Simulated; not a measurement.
# MgTe: what the settings do to the optical spectrum

Aim: to see which settings the spectrum of MgTe depends on, and what each costs.

Calculated with an electronic-structure code; DFT, PBE, plane-wave PAW, default files, scalar-relativistic, independent-particle optical response without local fields.

This is a report of a sequence of runs, with most program output left out.

In doubt: masses and optical values from hybrid runs of this build are listed as unsure, which bears on optical spectra.

## Step 1: Set-up

The structure is cubic, space group F-43m (No. 216). The conventional cell has a = 6.464 Å, b = 6.464 Å, c = 6.464 Å, α = 90.00°, β = 90.00°, γ = 90.00°. Te has 4 Mg at 2.80 Å nearest. Nearest to Mg lie 4 Te at 2.80 Å. Farther neighbours and most contacts between anions are not listed.

## Step 2: Spectrum

With the density converged, the vertical transitions are summed over the zone.

input.yaml

```yaml
crystal:
  lattice:
    - [0.0, 3.2319988239, 3.2319988239]
    - [3.2319988239, 0.0, 3.2319988239]
    - [3.2319988239, 3.2319988239, 0.0]
  atoms:
    - { symbol: Te, position: [0.25, 0.25, 0.25] }
    - { symbol: Mg, position: [0.0, 0.0, 0.0] }
kpoints:
  mp_grid: { grid: [6, 6, 6] }
scf:
  occupations: { method: fixed }
hamiltonian:
  xc: pbe
  pseudopotentials: { kind: paw }
output:
  optics:
    e_range: [0, 20]
    de: 0.05
    sigma: 0.1
    nscf_kmesh: { grid: [8, 8, 8] }
    bands: { spectra_wanted_up_to: 20 }
```

Launch:

```bash
> dft run input.yaml --threads 4 --pin off --max-ram 8192MiB --backend cpu --events-out ev --progress --plain --runs-dir out
```

Wall time 8.8 s (4 threads of Intel Xeon Platinum 8259CL at 2.50GHz (Skylake/Cascade Lake), shared host); peak memory 0.93 GiB; 32 s of CPU time.

Numbers from this step:

- electronic dielectric constant ε∞, mean over x, y and z (by symmetry where fewer were run): 6.053
- absorption onset, first axis (α over 10⁴ cm⁻¹, or the direct gap if that lies higher): 2.451 eV
- main peak of Im epsilon, first axis: 4.625 eV
- centre of weight of the strongest loss peak in the window: 13.83 eV
- photocurrent from vertical transitions in a film 500 nm thick on a perfect mirror (two passes), AM1.5G, no front reflection, all carriers collected: 6.629 mA/cm²
- least direct gap on the mesh: 2.420 eV
- bands summed: 44
- spectra valid up to: 28.46 eV
- program's estimate of the k-sum error in Im epsilon: 0.13 %
- electrons in the f-sum: 14.51

The Im ε, any direction has structure finer than the step of the table below, so its rows give means over 1 eV, whole bins alone (the curve runs from 0 to 20 eV). Peaks (eV: height): 4.6: 21.7, 6.0: 10.0.

The Im ε, any direction by photon energy; means over each step:

photon energy (eV), Im ε, any direction and a bar:
```
        1        0.0 
        2        0.0 
        3        1.1 ###
        4        8.4 ####################
        5       12.4 ##############################
        6        8.7 #####################
        7        4.3 ##########
        8        2.5 ######
        9        1.4 ###
       10        0.9 ##
       11        0.5 #
       12        0.4 #
       13        0.4 #
       14        0.4 #
       15        0.3 #
       16        0.2 #
       17        0.2 
       18        0.2 
       19        0.1
```

## Step 3: Base functional on a coarse mesh, 6×6×6

A hybrid is affordable only on a coarse mesh and without interpolation, so the base functional is run as a yardstick in that way too.

input.yaml, the sections that differ from step 2:

```yaml
kpoints:
  mp_grid: { grid: [5, 5, 5] }
scf:
  occupations: { method: fixed }
  n_extra_bands: 12
output:
  optics:
    e_range: [0, 12]
    de: 0.05
    sigma: 0.2
    nscf_kmesh: { grid: [6, 6, 6] }
    kdotp_interpolation: "off"
    bands: scf
# crystal, hamiltonian: as in step 2
```

Wall time 1.9 s (4 threads); peak memory 0.54 GiB.

This step gave:

| Item | Value |
| --- | --- |
| electronic dielectric constant ε∞, mean over x, y and z (by symmetry where fewer were run) | 6.165 |
| least direct gap on the mesh | 2.419 eV |
| bands summed | 25 |
| spectra valid up to | 14.36 eV |
| electrons in the f-sum | 9.260 |

The sum runs over mesh points 0.28 Å⁻¹ apart with no interpolation, so peaks are partly noise of the mesh and static values carry its error.

The runs together. The Im ε by photon energy; read off at these points:

| photon energy (eV) | base run | base functional on a coarse mesh, 6×6×6 |
| --- | --- | --- |
| 1.50 | 0 | 0 |
| 2.00 | 0 | 0.0212 |
| 2.50 | 0.363 | 1.46 |
| 3.00 | 1.06 | 0.0650 |
| 3.50 | 2.02 | 7.55 |
| 4.00 | 7.46 | 3.04 |
| 4.50 | 17.5 | 26.4 |
| 4.60 | 21.7 | 23.7 |
| 5.00 | 11.0 | 4.05 |
| 5.50 | 6.42 | 7.52 |
| 6.00 | 9.97 | 12.6 |
| 6.50 | 6.56 | 8.76 |
| 7.00 | 4.05 | 3.38 |
| 7.50 | 3.14 | 2.48 |
| 8.00 | 2.49 | 2.37 |
| 8.50 | 1.96 | 1.39 |
| 9.00 | 1.34 | 1.76 |
| 9.50 | 1.03 | 0.889 |
| 10.00 | 0.945 | 1.25 |
| 10.50 | 0.602 | 0.488 |
| 11.00 | 0.486 | 0.695 |
| 11.50 | 0.431 | 0.373 |
| 12.00 | 0.444 | 0.383 |
| 12.50 | 0.410 | - |
| 13.00 | 0.409 | - |
| 13.50 | 0.389 | - |
| 14.00 | 0.320 | - |
| 14.50 | 0.455 | - |
| 15.00 | 0.314 | - |
| 15.50 | 0.255 | - |
| 16.00 | 0.228 | - |
| 16.50 | 0.219 | - |
| 17.00 | 0.189 | - |
| 17.50 | 0.170 | - |
| 18.00 | 0.159 | - |
| 18.50 | 0.137 | - |
| 19.00 | 0.117 | - |
| 19.50 | 0.121 | - |
| 20.00 | 0.110 | - |

ε∞ goes from 6.05 to 6.16 and the least direct gap stays at 2.42 eV, in 21 % of the base run's time. The lines are 0.2 eV wide here and 0.1 eV there, which moves peaks by itself. This run lacks the estimate for the higher bands; the summed bands alone gave 6.02 in the other.

## Step 4: Hybrid HSE06

With a share of exact exchange the empty bands move up; the electron-hole attraction is still left out at this level.

This step: DFT, HSE06, plane-wave PAW, default files, scalar-relativistic, independent-particle optical response without local fields.

Edit input.yaml of step 3 so:

```diff
@@ -14,3 +14,3 @@
 hamiltonian:
-  xc: pbe
+  xc: hse06
   pseudopotentials: { kind: paw }
@@ -22,3 +22,2 @@
     nscf_kmesh: { grid: [6, 6, 6] }
-    kdotp_interpolation: "off"
     bands: scf
```

Run time: 4.8 min. Hardware: 4 threads; peak memory 1.5 GiB; 18 min of CPU time.

This step gave:

```
electronic dielectric constant ε∞, mean over x, y and z (by symmetry where fewer were run) : 5.007
least direct gap on the mesh                                                               : 3.274 eV
spectra valid up to                                                                        : 9.524 eV
electrons in the f-sum                                                                     : 10.23
```

The sum runs over mesh points 0.28 Å⁻¹ apart with no interpolation, so peaks are partly noise of the mesh and static values carry its error.

The runs together. The Im ε by photon energy; read off at these points:

| photon energy (eV) | yardstick | hybrid HSE06 |
| --- | --- | --- |
| 1.750 | 0 | 0 |
| 2.000 | 0.0212 | 0 |
| 2.250 | 0.839 | 0 |
| 2.500 | 1.46 | 0 |
| 2.750 | 0.111 | 0.00124 |
| 3.000 | 0.0650 | 0.180 |
| 3.250 | 2.56 | 1.15 |
| 3.500 | 7.55 | 0.325 |
| 3.600 | 8.24 | 0.0816 |
| 3.750 | 6.37 | 0.00699 |
| 4.000 | 3.04 | 0.516 |
| 4.250 | 13.0 | 4.54 |
| 4.500 | 26.4 | 6.68 |
| 4.750 | 12.5 | 3.01 |
| 5.000 | 4.05 | 5.46 |
| 5.250 | 3.60 | 17.6 |
| 5.400 | 5.77 | 22.3 |
| 5.500 | 7.52 | 20.2 |
| 5.750 | 9.87 | 6.46 |
| 6.000 | 12.6 | 3.11 |
| 6.250 | 9.83 | 4.10 |
| 6.500 | 8.76 | 7.18 |
| 6.750 | 5.28 | 10.0 |
| 6.950 | 3.51 | 11.6 |
| 7.000 | 3.38 | 11.4 |
| 7.250 | 4.89 | 9.16 |
| 7.500 | 2.48 | 8.73 |
| 7.750 | 0.587 | 4.16 |
| 8.000 | 2.37 | 3.14 |
| 8.100 | 2.92 | 3.69 |
| 8.250 | 2.40 | 5.12 |
| 8.500 | 1.39 | 2.45 |
| 8.750 | 1.30 | 0.643 |
| 9.000 | 1.76 | 2.08 |
| 9.250 | 1.87 | 2.36 |
| 9.500 | 0.889 | 1.54 |
| 9.750 | 0.676 | - |
| 10.000 | 1.25 | - |
| 10.250 | 0.974 | - |
| 10.500 | 0.488 | - |
| 10.750 | 0.317 | - |
| 11.000 | 0.695 | - |
| 11.250 | 0.577 | - |
| 11.500 | 0.373 | - |
| 11.750 | 0.418 | - |
| 12.000 | 0.383 | - |

Against “base functional on a coarse mesh, 6×6×6”: ε∞ goes from 6.16 to 5.01 and the least direct gap goes from 2.42 to 3.27 eV, at 155 times that run's time.

## Step 5: Functional LDA

The cell stays as it is, so only the potential changes with the functional.

This step: DFT, LDA, plane-wave PAW, default files, scalar-relativistic, independent-particle optical response without local fields.

input.yaml

```yaml
crystal:
  lattice:
    - [0.0, 3.2319988239, 3.2319988239]
    - [3.2319988239, 0.0, 3.2319988239]
    - [3.2319988239, 3.2319988239, 0.0]
  atoms:
    - { symbol: Te, position: [0.25, 0.25, 0.25] }
    - { symbol: Mg, position: [0.0, 0.0, 0.0] }
kpoints:
  mp_grid: { grid: [6, 6, 6] }
scf:
  occupations: { method: fixed }
hamiltonian:
  xc: lda
  pseudopotentials: { kind: paw }
output:
  optics:
    e_range: [0, 20]
    de: 0.05
    sigma: 0.1
    nscf_kmesh: { grid: [8, 8, 8] }
    bands: { spectra_wanted_up_to: 20 }
```

Wall time 8.7 s (4 threads); peak memory 0.92 GiB; 32 s of CPU time.

This step gave:

```
electronic dielectric constant ε∞, mean over x, y and z (by symmetry where fewer were run)                                                          : 6.342
absorption onset, first axis (α over 10⁴ cm⁻¹, or the direct gap if that lies higher)                                                               : 2.216 eV
main peak of Im epsilon, first axis                                                                                                                 : 4.500 eV
centre of weight of the strongest loss peak in the window                                                                                           : 13.67 eV
photocurrent from vertical transitions in a film 500 nm thick on a perfect mirror (two passes), AM1.5G, no front reflection, all carriers collected : 10.10 mA/cm²
least direct gap on the mesh                                                                                                                        : 2.182 eV
bands summed                                                                                                                                        : 44
spectra valid up to                                                                                                                                 : 28.31 eV
electrons in the f-sum                                                                                                                              : 14.60
```

The Im ε has structure finer than the step of the table below, so its rows give means over 0.5 eV, whole bins alone (the curve runs from 0 to 20 eV). Peaks (eV: height): base run 4.60: 21.7, 6.05: 10.0; functional LDA 4.50: 22.3, 6.00: 10.1.

The runs together. Table of Im ε by photon energy; means over each step:

| photon energy (eV) | base run | functional LDA |
| --- | --- | --- |
| 1.5 | 0 | 0 |
| 2.0 | 9.0e-5 | 0.0529 |
| 2.5 | 0.359 | 0.796 |
| 3.0 | 1.07 | 1.42 |
| 3.5 | 2.97 | 5.14 |
| 4.0 | 8.00 | 9.13 |
| 4.5 | 16.7 | 17.8 |
| 5.0 | 11.4 | 9.58 |
| 5.5 | 7.46 | 7.60 |
| 6.0 | 9.36 | 9.37 |
| 6.5 | 6.85 | 6.23 |
| 7.0 | 4.14 | 3.80 |
| 7.5 | 2.99 | 2.84 |
| 8.0 | 2.47 | 2.36 |
| 8.5 | 1.96 | 1.80 |
| 9.0 | 1.36 | 1.29 |
| 9.5 | 1.03 | 0.970 |
| 10.0 | 0.895 | 0.849 |
| 10.5 | 0.615 | 0.566 |
| 11.0 | 0.482 | 0.464 |
| 11.5 | 0.434 | 0.423 |
| 12.0 | 0.438 | 0.424 |
| 12.5 | 0.424 | 0.411 |
| 13.0 | 0.417 | 0.407 |
| 13.5 | 0.377 | 0.371 |
| 14.0 | 0.345 | 0.342 |
| 14.5 | 0.445 | 0.458 |
| 15.0 | 0.323 | 0.325 |
| 15.5 | 0.257 | 0.257 |
| 16.0 | 0.228 | 0.234 |
| 16.5 | 0.216 | 0.221 |
| 17.0 | 0.187 | 0.190 |
| 17.5 | 0.169 | 0.172 |
| 18.0 | 0.156 | 0.159 |
| 18.5 | 0.134 | 0.138 |
| 19.0 | 0.118 | 0.122 |
| 19.5 | 0.119 | 0.123 |

ε∞ goes from 6.05 to 6.34, the least direct gap goes from 2.42 to 2.18 eV, the onset goes from 2.45 to 2.22 eV and the main peak goes from 4.62 to 4.50 eV, at about the same cost.

## Step 6: Spin-orbit coupling

Spin-orbit coupling splits p, d and f bands, most on heavy atoms, and doubles the states to solve for.

This step: DFT, PBE, plane-wave PAW, default files, with spin-orbit coupling, independent-particle optical response without local fields.

Edit input.yaml of step 5 so:

```diff
@@ -13,4 +13,7 @@
 hamiltonian:
-  xc: lda
-  pseudopotentials: { kind: paw }
+  xc: pbe
+  pseudopotentials: { kind: paw_fr }
+magnetization:
+  noncollinear: true
+  spin_orbit: true
 output:
```

Elapsed: 47 s, on 4 threads; peak memory 1.6 GiB.

Numbers from this step:

| Item | Value |
| --- | --- |
| electronic dielectric constant ε∞, mean over x, y and z (by symmetry where fewer were run) | 6.095 |
| absorption onset, first axis (α over 10⁴ cm⁻¹, or the direct gap if that lies higher) | 2.224 eV |
| main peak of Im epsilon, first axis | 4.550 eV |
| centre of weight of the strongest loss peak in the window | 13.83 eV |
| photocurrent from vertical transitions in a film 500 nm thick on a perfect mirror (two passes), AM1.5G, no front reflection, all carriers collected | 9.975 mA/cm² |
| least direct gap on the mesh | 2.157 eV |
| bands summed | 87 |
| spectra valid up to | 28.22 eV |
| electrons in the f-sum | 14.34 |

The Im ε has structure finer than the step of the table below, so its rows give means over 0.5 eV, whole bins alone (the curve runs from 0 to 20 eV). Peaks (eV: height): base run 4.60: 21.7, 6.05: 10.0; spin-orbit coupling 4.55: 20.2, 5.60: 10.3, 6.20: 10.4.

The runs together. Table of Im ε by photon energy; means over each step:

| photon energy (eV) | base run | spin-orbit coupling |
| --- | --- | --- |
| 1.5 | 0 | 0 |
| 2.0 | 9.0e-5 | 0.0512 |
| 2.5 | 0.359 | 0.583 |
| 3.0 | 1.07 | 1.10 |
| 3.5 | 2.97 | 3.84 |
| 4.0 | 8.00 | 7.64 |
| 4.5 | 16.7 | 16.6 |
| 5.0 | 11.4 | 10.8 |
| 5.5 | 7.46 | 8.30 |
| 6.0 | 9.36 | 8.03 |
| 6.5 | 6.85 | 6.94 |
| 7.0 | 4.14 | 4.29 |
| 7.5 | 2.99 | 3.06 |
| 8.0 | 2.47 | 2.49 |
| 8.5 | 1.96 | 1.91 |
| 9.0 | 1.36 | 1.41 |
| 9.5 | 1.03 | 1.06 |
| 10.0 | 0.895 | 0.887 |
| 10.5 | 0.615 | 0.646 |
| 11.0 | 0.482 | 0.494 |
| 11.5 | 0.434 | 0.442 |
| 12.0 | 0.438 | 0.434 |
| 12.5 | 0.424 | 0.434 |
| 13.0 | 0.417 | 0.413 |
| 13.5 | 0.377 | 0.375 |
| 14.0 | 0.345 | 0.342 |
| 14.5 | 0.445 | 0.448 |
| 15.0 | 0.323 | 0.332 |
| 15.5 | 0.257 | 0.261 |
| 16.0 | 0.228 | 0.230 |
| 16.5 | 0.216 | 0.220 |
| 17.0 | 0.187 | 0.191 |
| 17.5 | 0.169 | 0.170 |
| 18.0 | 0.156 | 0.156 |
| 18.5 | 0.134 | 0.138 |
| 19.0 | 0.118 | 0.123 |
| 19.5 | 0.119 | 0.120 |

ε∞ goes from 6.05 to 6.09, the least direct gap goes from 2.42 to 2.16 eV, the onset goes from 2.45 to 2.22 eV and the main peak goes from 4.62 to 4.55 eV, at 5.3 times the base run's time.

## Step 7: The ladder

Times are for 4 threads of Intel Xeon Platinum 8259CL at 2.50GHz (Skylake/Cascade Lake), shared host. The runs compared:

| no. | run | electronic dielectric constant ε∞, mean over x, y and z (by symmetry where fewer were run) | least direct gap on the mesh (eV) | time | memory (GiB) |
| --- | --- | --- | --- | --- | --- |
| 1 | spectrum | 6.053 | 2.420 | 8.8 s | 0.93 |
| 2 | base functional on a coarse mesh, 6×6×6 (k not converged) | 6.165 | 2.419 | 1.9 s | 0.54 |
| 3 | hybrid HSE06 (k not converged) | 5.007 | 3.274 | 4.8 min | 1.5 |
| 4 | functional LDA | 6.342 | 2.182 | 8.7 s | 0.92 |
| 5 | spin-orbit coupling | 6.095 | 2.157 | 47 s | 1.6 |

## Step 8: Outcome

| Item | Value |
| --- | --- |
| electronic dielectric constant ε∞, mean over x, y and z (by symmetry where fewer were run) (independent particles) | 6.05 |
| absorption onset, first axis (α over 10⁴ cm⁻¹, or the direct gap if that lies higher) | 2.45 eV |
| main peak of Im epsilon, first axis | 4.62 eV |
| centre of weight of the strongest loss peak in the window, first axis | 13.8 eV |
| photocurrent from vertical transitions in a film 500 nm thick on a perfect mirror (two passes), AM1.5G, no front reflection, all carriers collected | 6.63 mA/cm² |

**Reading.** ε∞ moves most in “hybrid HSE06, against base functional on a coarse mesh, 6×6×6” (-19 %) and “functional LDA” (+5 %). It changes by under 1 % in “spin-orbit coupling”. The absorption coefficient passes 10⁴ cm⁻¹ at 2.45 eV, inside the visible range. Across the runs of step 7 the electronic dielectric constant ε∞, mean over x, y and z (by symmetry where fewer were run) runs from 5.01 (hybrid HSE06 (k not converged)) to 6.34 (functional LDA), while the wall time spans a factor of 155. Excitons and phonon-assisted transitions are missing, and so are local fields; PBE gaps are as a rule too small, which pulls the onset down and ε∞ up. In the base run ε includes the program's bounded estimate of what the bands above those summed add. Spin-orbit coupling is left out of the base run although heavy atoms are present.

[Logs are printed without paths, hosts, clocks, repeated set-up lines and the standing remarks that a program may print on its own settings, such as how far it seeks lower states.]

[Hosts, paths, dates, database ids (printed as entryN), source tags and the programs' standing remarks are cut or masked in the printed files.]
